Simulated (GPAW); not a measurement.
# CdS (Hawleyite, F-43m): the S K absorption edge, part 3 of 3

Aim: the dependence of the S K near-edge features of CdS (Hawleyite, F-43m) on volume.

GPAW 26.7.0; X-ray absorption from dipole matrix elements to empty bands, plane-wave PAW PBE.

So far. Step 4 (Spectrum with FCH, S atom 2): The hole costs E(hole) − E(ground) = 2477.78 eV, and the lowest empty level of the hole cell on the spectrum's mesh lies at 4.49 eV, which puts the zero at 2482.26 eV. One term is added: -16.94 eV, since the hole is spin-paired here and a spin-polarised one costs that much less in the free atom (computed apart). The photon energy is then 2465.32 eV. The functional and the charged cell's background leave an error of a few eV in such absolute values.

### 8. Spectrum with FCH, S atom 2

Shorter bonds are expected to push antibonding states and scattering resonances up, and longer ones down; the cell is scaled to test that.

Changed against the first core-hole run: volume scale from 1 to 0.94.

xas.py reads:

```python
import numpy as np
from ase import Atoms
from ase.parallel import parprint, paropen
from gpaw import GPAW, PW, FermiDirac, Mixer, MixerDif, setup_paths
from gpaw.test import gen
setup_paths.insert(0, '.')
gen('S', name='fch1s', xcname='PBE', corehole=(1, 0, 1), write_xml=True)
from gpaw.mpi import world
world.barrier()

atoms = Atoms('Cd4S4',
    cell=[[0, -5.71392577, 0],
     [-5.71392577, 0, 0],
     [0, 0, -5.71392577]],
    scaled_positions=[[0, 0, 0],
     [0.5, 0, 0.5],
     [0, 0.5, 0.5],
     [0.5, 0.5, 0],
     [0.25, 0.25, 0.25],
     [0.75, 0.25, 0.75],
     [0.25, 0.75, 0.75],
     [0.75, 0.75, 0.25]],
    pbc=True)
atoms.calc = calc = GPAW(legacy_gpaw=True, mode=PW(430), xc='PBE', setups={4: 'fch1s'},
    kpts={'size': (3, 3, 3), 'gamma': True}, occupations=FermiDirac(0.02),
    charge=0, mixer=Mixer(0.1, 5, 50), maxiter=150,
    convergence={'density': 0.0001}, txt='scf.txt')
energy = atoms.get_potential_energy() + calc.get_reference_energy()
ef = calc.get_fermi_level()
out = dict(energy=energy, fermi=ef, forces=atoms.get_forces().tolist())
parprint(f'all-electron energy {energy:.4f} eV, Fermi level {ef:.4f} eV')
ev = np.array([[calc.get_eigenvalues(k, s) for k in range(len(calc.get_ibz_k_points()))] for s in range(calc.get_number_of_spins())])
out['homo'], out['lumo'], out['counts'] = ev[ev < ef].max(), ev[ev > ef].min(), sorted(set((ev < ef).sum((0, 2)).tolist()))
out['filled'] = (ev[:, 0] < ef).sum(1).tolist()

from ase.units import Ha
from gpaw.xas import dipole_matrix_elements
nb = int(calc.get_number_of_electrons() / 2) + 114
top, nb = nb, nb + 8 + nb // 12
nscf = calc.fixed_density(kpts={'size': (4, 4, 4), 'gamma': True}, nbands=nb,
    convergence={'bands': top, 'eigenstates': 1e-5}, maxiter=60, txt='nscf.txt')
cell = atoms.cell.array
ops = [cell.T @ U.T @ np.linalg.inv(cell.T) for U in nscf.wfs.kd.symmetry.op_scc]
filled = [36]  # bands filled in the ground state, by spin
E = np.arange(-6, 34, 0.1)
fwhm = np.interp(E, [4, 25], [0.9, 3.5])
Y, X, zero, highest = 0, 0, 1e9, 1e9
for spin in range(nscf.get_number_of_spins()):
    wfs = nscf.wfs
    A = dipole_matrix_elements(wfs.setups[4])
    eps = np.zeros((wfs.kd.nibzkpts, nb))
    d = np.zeros((3, A.shape[1], wfs.kd.nibzkpts, nb), complex)
    for kpt in wfs.kpt_u:
        if kpt.s == spin and 4 in kpt.P_ani:
            eps[kpt.k] = kpt.eps_n * Ha
            d[:, :, kpt.k] = (kpt.weight * wfs.nspins / 2) ** 0.5 * np.inner(A, kpt.P_ani[4])
    world.sum(eps)
    world.sum(d)
    T = np.einsum('amkn,bmkn->abkn', d, d.conj()).real
    T = sum(np.einsum('ai,ijkn,bj->abkn', R, T, R) for R in ops) / len(ops)
    empty = np.ones_like(eps, bool) & (np.arange(nb) >= filled[spin])
    zero, highest = min(zero, eps[empty].min()), min(highest, eps[:, top - 1].min())
    lines = [(eps, T, empty)] if spin == 0 else lines + [(eps, T, empty)]
for eps, T, empty in lines:
    f = np.einsum('aakn->akn', T).reshape(3, -1)
    x = eps.ravel() - zero
    w = np.interp(x, E, fwhm) / 2.35482
    g = np.exp(-0.5 * ((E[:, None] - x) / w) ** 2) / (w * (2 * np.pi) ** 0.5)
    Y = Y + (f * empty.ravel()) @ g.T
    X = X + (f * ~empty.ravel()) @ g.T
out.update(E=E.round(2).tolist(), xas=Y.tolist(), xes=X.tolist(), zero=zero, valid=highest - zero, nk=len(eps), nb=nb)
for i in range(0, len(E), 10):
    parprint(f'{E[i]:7.2f}', *(f'{v:10.3e}' for v in Y[:, i]))
import json
with paropen('out.json', 'w') as f:
    json.dump(out, f)
```

On the command line:

```console
> OMP_NUM_THREADS=1 mpirun -n 2 gpaw python xas.py
```

Numbers of over 12 decimals in the logs are rounded to 6 here.

The program printed:

```text
Input parameters:
  convergence: {density: 0.0001}
  kpts: {gamma: True,
         size: (3, 3, 3)}
  maxiter: 150
  mixer: {backend: pulay,
          beta: 0.1,
          method: separate,
          nmaxold: 5,
          weight: 50}
  mode: {ecut: 430.0,
         name: pw}
  occupations: {fixmagmom: False,
                name: fermi-dirac,
                width: 0.02}
  setups: {4: fch1s}
  xc: PBE

Initialize ...

[...]
*p    :     0.281008
*d    :     0.000000
--------------------------------

Diagonalizing with gridspacing h=0.050

state   all-electron     PAW
-------------------------------
3s:      -1.143740    -1.144551
3p:      -0.718992    -0.719674
*d:                   -0.150764
*f:                   -0.016520
-------------------------------
all-electron energy -649670.4142 eV, Fermi level 4.5176 eV
[...]
32.00  2.482e-06  2.482e-06  2.482e-06
  33.00  2.416e-06  2.416e-06  2.416e-06
[key lines of the parts left out:]
Converged after 20 iterations.
Dipole moment: (0.279951, 0.279951, 0.279951) |e|*Ang
Free energy:    -41.607094
Fermi level: 4.51764
```

Run time: 2.2 min. Hardware: 2 MPI ranks of Arm Neoverse V1, shared host; peak memory 0.34 GiB; 4.3 min of CPU time.

```csv
E (eV),first run,this run
-2.0,0.00,0.00
-1.0,0.00,0.00
0.0,0.00,0.00
1.0,0.20,0.19
2.0,0.79,0.71
3.0,1.95,1.82
4.0,1.76,1.99
5.0,1.28,1.27
6.0,1.54,1.57
7.0,1.45,1.45
8.0,1.22,1.21
9.0,0.64,0.63
10.0,0.49,0.53
11.0,0.43,0.46
12.0,0.70,0.67
13.0,1.11,1.03
14.0,1.39,1.31
15.0,1.35,1.35
16.0,1.06,1.16
17.0,0.78,0.86
18.0,0.66,0.68
19.0,0.67,0.64
20.0,0.76,0.70
21.0,0.83,0.78
22.0,0.87,0.81
23.0,0.99,0.86
24.0,1.17,1.02
25.0,1.29,1.20
26.0,1.29,1.30
27.0,1.23,1.30
28.0,1.12,1.22
29.0,1.05,1.11
30.0,1.06,1.04
31.0,1.08,1.05
32.0,1.07,1.07
```

Against the first run the r.m.s. difference is 7 %. The highest intensity below 16 eV goes from 3.4 eV (2.30) to 3.6 eV (2.16).

The photon energy of the zero moves by +0.25 eV.

### 9. Supercell without a hole, the energy reference

The cell changes for the next run, so it gets a reference energy of its own.

The cell differs from the one that the last finished run ended in (a 5.714 → 6.003 Å, b 5.714 → 6.003 Å, c 5.714 → 6.003 Å).

scf.py reads:

```python
import numpy as np
from ase import Atoms
from ase.parallel import parprint, paropen
from gpaw import GPAW, PW, FermiDirac, Mixer, MixerDif, setup_paths
from gpaw.test import gen
setup_paths.insert(0, '.')
gen('S', name='nch1s', xcname='PBE', corehole=(1, 0, 0), write_xml=True)
from gpaw.mpi import world
world.barrier()

atoms = Atoms('Cd4S4',
    cell=[[0, -6.00298801, 0],
     [-6.00298801, 0, 0],
     [0, 0, -6.00298801]],
    scaled_positions=[[0, 0, 0],
     [0.5, 0, 0.5],
     [0, 0.5, 0.5],
     [0.5, 0.5, 0],
     [0.25, 0.25, 0.25],
     [0.75, 0.25, 0.75],
     [0.25, 0.75, 0.75],
     [0.75, 0.75, 0.25]],
    pbc=True)
atoms.calc = calc = GPAW(legacy_gpaw=True, mode=PW(430), xc='PBE', setups={4: 'nch1s'},
    kpts={'size': (3, 3, 3), 'gamma': True}, occupations=FermiDirac(0.02),
    charge=0, mixer=Mixer(0.1, 5, 50), maxiter=150,
    convergence={'density': 0.0001}, txt='scf.txt')
energy = atoms.get_potential_energy() + calc.get_reference_energy()
ef = calc.get_fermi_level()
out = dict(energy=energy, fermi=ef, forces=atoms.get_forces().tolist())
parprint(f'all-electron energy {energy:.4f} eV, Fermi level {ef:.4f} eV')
ev = np.array([[calc.get_eigenvalues(k, s) for k in range(len(calc.get_ibz_k_points()))] for s in range(calc.get_number_of_spins())])
out['homo'], out['lumo'], out['counts'] = ev[ev < ef].max(), ev[ev > ef].min(), sorted(set((ev < ef).sum((0, 2)).tolist()))
out['filled'] = (ev[:, 0] < ef).sum(1).tolist()
import json
with paropen('out.json', 'w') as f:
    json.dump(out, f)
```

On the command line:

```console
> OMP_NUM_THREADS=1 mpirun -n 2 gpaw python scf.py
```

The program printed:

```text
Input parameters:
  convergence: {density: 0.0001}
  kpts: {gamma: True,
         size: (3, 3, 3)}
  maxiter: 150
  mixer: {backend: pulay,
          beta: 0.1,
          method: separate,
          nmaxold: 5,
          weight: 50}
  mode: {ecut: 430.0,
         name: pw}
  occupations: {fixmagmom: False,
                name: fermi-dirac,
                width: 0.02}
  setups: {4: nch1s}
  xc: PBE

Initialize ...

[...]
3s(2) :    -0.634076     1.192540
*s    :     0.365924
3p(4) :    -0.257545     0.999977
*p    :     0.742455
*d    :     0.000000
--------------------------------

Diagonalizing with gridspacing h=0.050

state   all-electron     PAW
-------------------------------
3s:      -0.634076    -0.634693
3p:      -0.257545    -0.257957
*d:                    0.042231
*f:                    0.074234
-------------------------------
all-electron energy -652148.0240 eV, Fermi level 3.1745 eV
[key lines of the parts left out:]
Converged after 12 iterations.
Dipole moment: (-0.000000, -0.000000, -0.000000) |e|*Ang
Free energy:    -25.070805
Fermi level: 3.17452
```

Elapsed: 16 s, on 2 MPI ranks; peak memory 0.23 GiB; 31 s of CPU time.

Reference energy: -652148.024 eV with the cores included.

### 10. Spectrum with FCH, S atom 2

Shorter bonds are expected to push antibonding states and scattering resonances up, and longer ones down; the cell is scaled to test that.

Changed against the first core-hole run: volume scale from 1 to 1.09.

xas.py: that of step 8 with these lines changed.

```diff
@@ -11,5 +11,5 @@
 atoms = Atoms('Cd4S4',
-    cell=[[0, -5.71392577, 0],
-     [-5.71392577, 0, 0],
-     [0, 0, -5.71392577]],
+    cell=[[0, -6.00298801, 0],
+     [-6.00298801, 0, 0],
+     [0, 0, -6.00298801]],
     scaled_positions=[[0, 0, 0],
@@ -37,3 +37,3 @@
 from gpaw.xas import dipole_matrix_elements
-nb = int(calc.get_number_of_electrons() / 2) + 114
+nb = int(calc.get_number_of_electrons() / 2) + 131
 top, nb = nb, nb + 8 + nb // 12
```

On the command line:

```console
> OMP_NUM_THREADS=1 mpirun -n 2 gpaw python xas.py
```

The program printed:

```text
Input parameters:
  convergence: {density: 0.0001}
  kpts: {gamma: True,
         size: (3, 3, 3)}
  maxiter: 150
  mixer: {backend: pulay,
          beta: 0.1,
          method: separate,
          nmaxold: 5,
          weight: 50}
  mode: {ecut: 430.0,
         name: pw}
  occupations: {fixmagmom: False,
                name: fermi-dirac,
                width: 0.02}
  setups: {4: fch1s}
  xc: PBE

Initialize ...

[...]
*p    :     0.281008
*d    :     0.000000
--------------------------------

Diagonalizing with gridspacing h=0.050

state   all-electron     PAW
-------------------------------
3s:      -1.143740    -1.144551
3p:      -0.718992    -0.719674
*d:                   -0.150764
*f:                   -0.016520
-------------------------------
all-electron energy -649669.5542 eV, Fermi level 2.9174 eV
[...]
32.00  2.379e-06  2.379e-06  2.379e-06
  33.00  2.222e-06  2.222e-06  2.222e-06
[key lines of the parts left out:]
Converged after 18 iterations.
Dipole moment: (0.299529, 0.299529, 0.299529) |e|*Ang
Free energy:    -40.747093
Fermi level: 2.91737
```

It took 2.8 min on 2 MPI ranks; peak memory 0.38 GiB.

```csv
E (eV),first run,this run
-2.0,0.00,0.00
-1.0,0.00,0.00
0.0,0.00,0.00
1.0,0.20,0.22
2.0,0.79,0.92
3.0,1.95,2.19
4.0,1.76,1.31
5.0,1.28,1.30
6.0,1.54,1.50
7.0,1.45,1.48
8.0,1.22,1.23
9.0,0.64,0.62
10.0,0.49,0.40
11.0,0.43,0.43
12.0,0.70,0.77
13.0,1.11,1.25
14.0,1.39,1.45
15.0,1.35,1.27
16.0,1.06,0.93
17.0,0.78,0.73
18.0,0.66,0.69
19.0,0.67,0.76
20.0,0.76,0.85
21.0,0.83,0.90
22.0,0.87,1.01
23.0,0.99,1.18
24.0,1.17,1.29
25.0,1.29,1.28
26.0,1.29,1.20
27.0,1.23,1.11
28.0,1.12,1.06
29.0,1.05,1.08
30.0,1.06,1.11
31.0,1.08,1.10
32.0,1.07,1.06
```

The scaled spectrum changes by 11 % r.m.s. The highest intensity below 16 eV goes from 3.4 eV (2.30) to 3.3 eV (2.47).

The photon energy of the zero moves by -0.34 eV.

### 11. The volumes side by side

```csv
volume,nearest distance (Å),shift of the zero (eV),maximum 1 (eV above own zero),maximum 2 (eV above own zero),maximum 3 (eV above own zero),maximum 4 (eV above own zero)
0.91,2.448,+0.38,3.8,6.1,7.4,14.9
0.94,2.474,+0.25,3.6,6.1,7.4,14.7
1,2.526,+0.00,3.4,6.1,7.4,14.4
1.09,2.599,-0.34,3.3,6.0,7.4,14.0
```

The curves, each shifted by its zero's change so that they share one photon-energy axis, counted from the zero at V × 1:

```csv
E (eV),V × 0.91,V × 0.94,V × 1,V × 1.09
-2.0,0.00,0.00,0.00,0.00
-1.0,0.00,0.00,0.00,0.00
0.0,0.00,0.00,0.00,0.03
1.0,0.07,0.11,0.20,0.36
2.0,0.42,0.50,0.79,1.35
3.0,1.46,1.60,1.95,2.46
4.0,2.11,2.12,1.76,1.05
5.0,1.64,1.44,1.28,1.39
6.0,1.36,1.46,1.54,1.46
7.0,1.43,1.41,1.45,1.56
8.0,1.50,1.42,1.22,0.93
9.0,0.72,0.68,0.64,0.56
10.0,0.58,0.57,0.49,0.36
11.0,0.49,0.46,0.43,0.52
12.0,0.56,0.59,0.70,0.93
13.0,0.86,0.93,1.11,1.36
14.0,1.18,1.26,1.39,1.43
15.0,1.33,1.36,1.35,1.15
16.0,1.27,1.23,1.06,0.84
17.0,1.02,0.93,0.78,0.70
18.0,0.76,0.71,0.66,0.70
19.0,0.64,0.64,0.67,0.80
20.0,0.65,0.68,0.76,0.87
21.0,0.72,0.76,0.83,0.93
22.0,0.77,0.80,0.87,1.07
23.0,0.79,0.84,0.99,1.23
24.0,0.87,0.97,1.17,1.30
25.0,1.06,1.16,1.29,1.26
26.0,1.23,1.29,1.29,1.17
27.0,1.31,1.30,1.23,1.08
28.0,1.29,1.25,1.12,1.06
29.0,1.21,1.14,1.05,1.10
30.0,1.10,1.05,1.06,1.11
31.0,1.04,1.05,1.08,1.09
32.0,1.05,1.07,1.07,1.05
```

### 12. Summary of results

```yaml
absorber_and_edge: S K, atom 2 of the ground-state input (counted from 1)
surroundings: 4 Cd at 2.53 Å (tetrahedral, site symmetry -43m)
highest_intensity_below_16_ev: 3.4 eV above the zero, height 2.30
photon_energy_of_the_zero_with_the_added_terms: 2465.3 eV (raw 2482.3 eV; uncertain by a few eV)
```

In words: From V × 0.91 to V × 1.09 the nearest distance grows by 0.152 Å and the zero moves by -0.72 eV. Above their own zero, the maxima move from 3.8 to 3.3 eV, from 6.1 to 6.0 eV, from 7.4 to 7.4 eV and from 14.9 to 14.0 eV. The one highest in energy moves most, in the direction that the rule ΔE·R² ≈ constant for scattering resonances gives. The S K edge of atom 2, with 4 Cd at 2.53 Å (tetrahedral, site symmetry -43m), has its highest intensity of the first 16 eV at 3.4 eV above the zero, near 2469 eV in photon energy (uncertain by a few eV), 2.3 times the mean level of the first 20 eV (Gaussian full width 0.9 eV up to 4 eV, rising linearly to 3.5 eV at 25 eV). The holes are only 5.8 Å apart, so the shape is probably not converged with cell size; no larger cell was run here. The mesh is coarse (0.27 Å⁻¹ between points), so small maxima may be mesh ripples. Lifetime broadening is put in by hand, and intensities beyond about 20 eV depend on it and on the partial waves. The structure is a published determination, not relaxed.

[Banner, clock and machine lines of the logs are left out without a mark of their own.]

[Logs are printed without paths, hosts, clocks, repeated set-up lines and the standing remarks that a program may print on its own settings, such as how far it seeks lower states.]

[Hosts, paths, dates, database ids (printed as entryN), source tags and the programs' standing remarks are cut or masked in the printed files.]

[Lists of maxima count a maximum above −3 eV only where it reaches 4 % of the highest in the window and stands out from its surroundings by 2 % of it (1.5 % where it reaches 55 %); shoulders and weaker maxima are passed over, and of the rest the first, up to two pre-edge ones and the few strongest are named.]
